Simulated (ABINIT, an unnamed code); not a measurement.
## CaF2 (Fluorite): zone-centre phonons

Wanted: the vibrations of CaF2 (Fluorite) at Γ, by two programs.

Program: ABINIT 10.8.3. Level of theory: DFT LDA, scalar-relativistic, plane waves, PseudoDojo norm-conserving pseudopotentials. Results are calculated unless marked as measured.

**What experiment says.**

“Microwave characterisation of CaF2 at cryogenic temperatures using a dielectric resonator technique” (2012, arxiv:1209.0110) reports for CaF2, fluorite, by TE011 dielectric resonator (Bridgman-grown crystal machined into a cylinder, 81 K): static dielectric constant (real relative permittivity at 29.25 GHz, 81 K) 6.505 ± 0.026 [Microwave value at 29.25 GHz; uncertainty dominated by sample dimensions].

This is a report of a sequence of runs, with most program output left out.

### 1. The structure

The structure is cubic, space group Fm-3m (No. 225). Conventional cell: a = 5.321 Å, b = 5.321 Å, c = 5.321 Å, α = 90.00°, β = 90.00°, γ = 90.00°. Ca has 8 F at 2.30 Å nearest. Nearest to F lie 4 Ca at 2.30 Å. Farther neighbours and most contacts between anions are not listed.

Coordinates:

```cif
data_structure
_symmetry_space_group_name_H-M 'P 1'
_symmetry_Int_Tables_number 1
_cell_length_a 3.7627
_cell_length_b 3.7627
_cell_length_c 3.7627
_cell_angle_alpha 60.000
_cell_angle_beta 60.000
_cell_angle_gamma 60.000
_cell_volume 37.67
loop_
_atom_site_label
_atom_site_type_symbol
_atom_site_fract_x
_atom_site_fract_y
_atom_site_fract_z
_atom_site_occupancy
Ca1 Ca 0.00000 0.00000 0.00000 1
F2 F 0.25000 0.25000 0.25000 1
F3 F 0.75000 0.75000 0.75000 1
```

### 2. Relaxing the cell and atoms

The harmonic expansion needs vanishing forces, and a free crystal bears no stress, so cell and atoms are brought to rest. Stress is more sensitive to the basis than forces are: the last 3 Ha under the cutoff are smoothed with ecutsm, and the cutoff is raised above that of the later runs.

The starting cell comes from a relaxation made beforehand in the unnamed code (LDA, PseudoDojo NC).

File relax.abi:

```
# relaxation
ionmov 2
optcell 2
dilatmx 1.08
ntime 40
tolmxf 1.0d-05
tolvrs 1.0d-14
prtwf 0
prtden 0
chksymtnons 0

# basis, mesh and filling
ecut 42.0
ecutsm 3.0
ngkpt 8 8 8
nshiftk 1
shiftk 0.0 0.0 0.0
istwfk *1
occopt 1
nband 12
nstep 100
diemac 9.0
prtebands 0
prtgsr 0
useylm 1

# cell and atoms
acell 3*1.0 Angstrom
rprim 
    0.0 2.660600521 2.660600521
    2.660600521 0.0 2.660600521
    2.660600521 2.660600521 0.0
ntypat 2
znucl 20 9
natom 3
typat 1 2 2
xred 
    0.0 0.0 0.0
    0.25 0.25 0.25
    0.75 0.75 0.75
pp_dirpath "./pseudo"
pseudos "Ca.upf, F.upf"
```

Started as:

```bash
OMP_NUM_THREADS=1 mpirun -n 4 abinit relax.abi > relax.log
```

Little changed from the start: no atom moved by 0.005 Å and no cell edge by 0.1 %.

Read from the output:

```yaml
volume_per_atom: 12.55 Å³
pressure: 9.15e-6 GPa
```

### 3. Ground state

The response is built on these wavefunctions, so the potential is converged far more tightly than an energy would need. The mesh is shifted off Γ, since shifted meshes converge sums over the zone faster.

File gs.abi:

```
# ground state
tolvrs 1.0d-16
prtden 1
prtwf 1

# basis, mesh and filling
ecut 34.0
ngkpt 6 6 6
nshiftk 4
shiftk 
    0.5 0.5 0.5
    0.5 0.0 0.0
    0.0 0.5 0.0
    0.0 0.0 0.5
istwfk *1
occopt 1
nband 12
nstep 100
diemac 9.0
prtebands 0
prtgsr 0
useylm 1

# cell and atoms
acell 3*1.0 Angstrom
rprim 
    0.0 2.660328333 2.660328333
    2.660328333 0.0 2.660328333
    2.660328333 2.660328333 0.0
ntypat 2
znucl 20 9
natom 3
typat 1 2 2
xred 
    0.0 0.0 0.0
    0.25 0.25 0.25
    0.75 0.75 0.75
pp_dirpath "./pseudo"
pseudos "Ca.upf, F.upf"
```

Started as:

```bash
OMP_NUM_THREADS=1 mpirun -n 4 abinit gs.abi > gs.log
```

Numbers from this step:

```yaml
pressure: -3.261 GPa
```

The cell stands at -3.3 GPa: the relaxation ran with a smoothed and higher cutoff and on another k mesh. A stress of this size shows a cutoff too low for these files.

### 4. Empty bands

Empty bands on the ground state's density check that the gap assumed so far is there in this cell.

File gap.abi:

```
# empty bands on the ground state's density
iscf -2
getden_filepath "gso_DEN"
tolwfr 1.0d-12
nbdbuf 2
prtwf 0

# basis, mesh and filling
ecut 34.0
ngkpt 8 8 8
nshiftk 1
shiftk 0.0 0.0 0.0
istwfk *1
occopt 1
nband 16
nstep 100
diemac 9.0
prtebands 0
prtgsr 0
useylm 1

# cell and atoms
acell 3*1.0 Angstrom
rprim 
    0.0 2.660328333 2.660328333
    2.660328333 0.0 2.660328333
    2.660328333 2.660328333 0.0
ntypat 2
znucl 20 9
natom 3
typat 1 2 2
xred 
    0.0 0.0 0.0
    0.25 0.25 0.25
    0.75 0.75 0.75
pp_dirpath "./pseudo"
pseudos "Ca.upf, F.upf"
```

Started as:

```bash
OMP_NUM_THREADS=1 mpirun -n 4 abinit gap.abi > gap.log
```

This step gave:

```yaml
gap_on_the_k_mesh: 7.428 eV
```

In this cell the gap on the mesh is 7.4 eV, indirect (smallest direct 7.7 eV), so fixed occupations hold.

### 5. Zone-centre response

The derivative of the wavefunctions by k comes first, since the response to a field is built on it; then the field and the displacements that symmetry doesn't supply are solved at q = 0.

It reads the wavefunctions written in step 3.

File dfpt_gamma.abi:

```
ndtset 2

# common to the responses
getwfk_filepath "gso_WFK"
kptopt 2
nqpt 1
qpt 0.0 0.0 0.0
asr 0
chneut 0

# d/dk
rfelfd1 2
rfdir1 1 1 1
iscf1 -3
tolwfr1 1.0d-20

# displacements, field
rfphon2 1
rfatpol2 1 3
rfdir2 1 1 1
rfelfd2 3
getddk2 1
tolvrs2 1.0d-10
prtwf2 0

# basis, mesh and filling
ecut 34.0
ngkpt 6 6 6
nshiftk 4
shiftk 
    0.5 0.5 0.5
    0.5 0.0 0.0
    0.0 0.5 0.0
    0.0 0.0 0.5
istwfk *1
occopt 1
nband 12
nstep 100
diemac 9.0
prtebands 0
prtgsr 0
useylm 1

# cell and atoms
acell 3*1.0 Angstrom
rprim 
    0.0 2.660328333 2.660328333
    2.660328333 0.0 2.660328333
    2.660328333 2.660328333 0.0
ntypat 2
znucl 20 9
natom 3
typat 1 2 2
xred 
    0.0 0.0 0.0
    0.25 0.25 0.25
    0.75 0.75 0.75
pp_dirpath "./pseudo"
pseudos "Ca.upf, F.upf"
```

Started as:

```bash
OMP_NUM_THREADS=1 mpirun -n 4 abinit dfpt_gamma.abi > dfpt_gamma.log
```

Numbers from this step:

| Quantity | Value |
| --- | --- |
| miss of the charge sum rule | 0.002280 e |
| largest acoustic frequency at the zone centre before the sum rule | 3.03 cm⁻¹ |
| highest optical zone-centre mode (no LO-TO term) | 342 cm⁻¹ |
| lowest optical zone-centre mode | 278.7 cm⁻¹ |
| mean high-frequency dielectric constant | 2.365 |
| largest Born charge in size (third of the trace) | 2.382 e |

Born charge (rows field, columns displacement), before the sum rule (e), principal values of the symmetric part by kind of site:

```csv
atom,atoms with these values,low,middle,high,mean
Ca1,1,2.38,2.38,2.38,2.38
F2,2,-1.19,-1.19,-1.19,-1.19
```

In full for Ca1:

```
2.38 0.00 0.00
0.00 2.38 0.00
0.00 0.00 2.38
```

High-frequency dielectric tensor:

```
2.36 0.00 0.00
0.00 2.36 0.00
0.00 0.00 2.36
```

The acoustic modes at Γ come out as far as 3.0 cm⁻¹ from zero, where they should vanish, a small numerical error; the Born charges miss their sum rule by 0.0023 e, which is good.

### 6. Modes with the sum rule

anaddb reads the merged derivatives, imposes the acoustic sum rule and charge neutrality, and adds the LO-TO term along chosen directions.

File anaddb.abi:

```
ddb_filepath "gamma_DDB"
output_file "anaddb.abo"
outdata_prefix "anaddb"
asr 1
chneut 1
enunit 2
eivec 1
nph1l 1
qph1l 0.0 0.0 0.0 1.0
dieflag 1
nph2l 3
qph2l 
    1.0 0.0 0.0 0.0
    0.0 0.0 1.0 0.0
    1.0 1.0 1.0 0.0
```

File mrgddb.in:

```
gamma_DDB
merged
2
dfpt_gammao_DS2_DDB
gso_DDB
```

Started as:

```bash
mrgddb < mrgddb.in > mrgddb.log
OMP_NUM_THREADS=1 anaddb anaddb.abi > anaddb.log
```

Read from the output:

| Item | Value |
| --- | --- |
| miss of the charge sum rule | 0.00228 e |
| highest optical zone-centre mode (no LO-TO term) | 342.0 cm⁻¹ |
| mean static dielectric constant | 7.255 |
| highest mode moved by the LO-TO term | 488.2 cm⁻¹ |

No LO-TO term; unit eigenvectors of the mass-weighted matrix, from anaddb's displacements. The modes at Γ (shares of kinetic energy by element, %):

```csv
mode,frequency (cm⁻¹),symmetry,Ca %,F %
1,0.0,acoustic,51,49
2,0.0,acoustic,51,49
3,0.0,acoustic,51,49
4,278.7,T1u,49,51
5,278.7,T1u,49,51
6,278.7,T1u,49,51
7,342.0,T2g,0,100
8,342.0,T2g,0,100
9,342.0,T2g,0,100
```

Displacements in mode 4 (278.7 cm⁻¹), the largest set to 1:
```
Ca1  0.00  0.00  0.95
F2   0.00  0.00 -1.00
F3   0.00  0.00 -1.00
```

Displacements in mode 7 (342.0 cm⁻¹), the largest set to 1:
```
Ca1  0.00  0.00  0.00
F2   0.00  0.00 -1.00
F3   0.00  0.00  1.00
```

Trace of the oscillator strength, degenerate modes summed. Infrared lines, with heights relative to the strongest:

```csv
position (cm⁻¹),lines merged,"IR intensity, relative"
279,3,100
342,3,0.0
```

Static dielectric tensor (ions relaxed, fixed cell):

```
7.25 0.00 0.00
0.00 7.25 0.00
0.00 0.00 7.25
```

The rule moves no optical mode by more than 0.1 cm⁻¹.

### 7. A second program

The same cell, potentials and cutoff go through another code, on another k mesh. Its k mesh is centred on Γ.

This step: DFT LDA, scalar-relativistic, plane waves, PseudoDojo norm-conserving pseudopotentials (unnamed code).

File input.yaml:

```yaml
crystal:
  lattice:
    - [0.0, 2.6603283326, 2.6603283326]
    - [2.6603283326, 0.0, 2.6603283326]
    - [2.6603283326, 2.6603283326, 0.0]
  atoms:
    - { symbol: Ca, position: [0.0, 0.0, 0.0] }
    - { symbol: F, position: [0.25, 0.25, 0.25] }
    - { symbol: F, position: [0.75, 0.75, 0.75] }
kpoints:
  mp_grid: { grid: [8, 8, 8] }
hamiltonian:
  xc: lda
  pseudopotentials: { kind: nc, accuracy: standard }
scf:
  occupations: { method: fixed }
output:
  eigenvalues: true
basis:
  ecutwfc: 925.187
phonons:
  method: dfpt
  dielectric: true
  rigid_motions: translations
```

Started as:

```bash
dft run input.yaml --threads 4 --pin off --max-ram 8192MiB --backend cpu --events-out ev --progress --plain --runs-dir out
```

It took 22 s on 4 threads; peak memory 0.8 GiB; 85 s of CPU time.

Read from the output:

* sum-rule residual before enforcement: 4.09e-5 eV/Å²
* miss of the charge sum rule: 1.22e-5 e
* highest optical zone-centre mode (no LO-TO term): 341.8 cm⁻¹
* mean static dielectric constant: 7.258
* highest mode moved by the LO-TO term: 488.3 cm⁻¹

Transverse modes. Infrared lines, with heights relative to the strongest:

```csv
position (cm⁻¹),label,"IR intensity ((D/Å)²/amu), degenerate modes summed, relative"
279,T1u,100
342,T2g,0.0
```

### 8. The two compared: ABINIT PseudoDojo and the unnamed code, PseudoDojo

Worked out from the results:

```yaml
root_mean_square_difference: 0.11 cm⁻¹
largest_difference: 0.15 cm⁻¹
```

Frequencies side by side, by row:

```csv
q (reciprocal lattice),mode,ABINIT PseudoDojo (cm⁻¹),"unnamed code, PseudoDojo (cm⁻¹)"
0 0 0,1,0,0
0 0 0,2,0,0
0 0 0,3,0,0
0 0 0,4,278.7,278.7
0 0 0,5,278.7,278.7
0 0 0,6,278.7,278.7
0 0 0,7,342,341.8
0 0 0,8,342,341.8
0 0 0,9,342,341.8
```

The two runs side by side. Further quantities:

```csv
quantity,ABINIT PseudoDojo,"unnamed code, PseudoDojo"
mean ε∞,2.365,2.365
"largest Born charge in size (e; the first before, the second after the charge sum rule)",2.382,2.382
summed IR intensity ((D/Å)²/amu),20.12,20.13
```

At the zone centre the largest difference (acoustic modes at Γ apart) is 0.04 % of the highest mode.

### 9. What came out

```yaml
space_group_after_relaxation: Fm-3m
volume_per_atom: 12.6 Å³
highest_optical_zone_centre_mode_no_lo_to_term: 342.0 cm⁻¹
lowest_optical_zone_centre_mode: 278.7 cm⁻¹
highest_mode_moved_by_the_lo_to_term: 488.2 cm⁻¹
mean_high_frequency_dielectric_constant: 2.36
largest_born_charge_in_size_third_of_the_trace: 2.38 e
mean_static_dielectric_constant: 7.25
imaginary_optical_modes_at_the_zone_centre_no_q_mesh_in_this_session: none
largest_difference_from_dft_pseudodojo: 0.15 cm⁻¹
```

At the LDA level the optical modes of CaF2 (Fluorite) at the zone centre (no LO-TO term) run from 279 to 342 cm⁻¹. The base run prints -3.3 GPa, mostly the error of a finite basis; the relaxation, with a smoothed and higher cutoff, had brought the cell to rest. An error of this size shows a cutoff that is short for these files. Along the directions run, the highest mode that the macroscopic field moves lies at 488 cm⁻¹. Lattice motion raises the mean dielectric constant from 2.365 to 7.255. The Born charge of Ca is 2.382 e against a formal charge of +2, somewhat above it. ABINIT PseudoDojo and the unnamed code, PseudoDojo agree to 0.15 cm⁻¹ (0.04 % of the highest mode compared) on all solved modes but the acoustic ones at Γ, without the LO-TO term. These are harmonic frequencies at zero temperature: anharmonic shifts and linewidths and thermal expansion are left out. The unnamed code warns that the cutoff lies 19 % under the one recommended for these files; agreement at one cutoff is not convergence.

Calculation against experiment:

| quantity | measured | LDA PseudoDojo norm-conserving, ABINIT | LDA PseudoDojo norm-conserving |
| --- | --- | --- | --- |
| static dielectric constant (mean of the tensor) | 6.505 | 7.25 (+11.5 %) | 7.26 (+11.6 %) |

Measured values from arxiv:1209.0110 (2012).

Verdict: The static dielectric constant is off by +11.5 % at LDA PseudoDojo norm-conserving, ABINIT: fair agreement. The grades are ours: good and fair within 10 and 25 % for the static dielectric constant. For static dielectric constant the calculation has a static lattice, without zero-point motion or thermal expansion (measured at up to 81 K).

[Host names and launcher messages were left out of these logs when they were recorded.]

[Logs are printed without paths, hosts, clocks, repeated set-up lines and the standing remarks that a program may print on its own settings, such as how far it seeks lower states.]

[Hosts, paths, dates, database ids (printed as entryN), source tags and the programs' standing remarks are cut or masked in the printed files.]
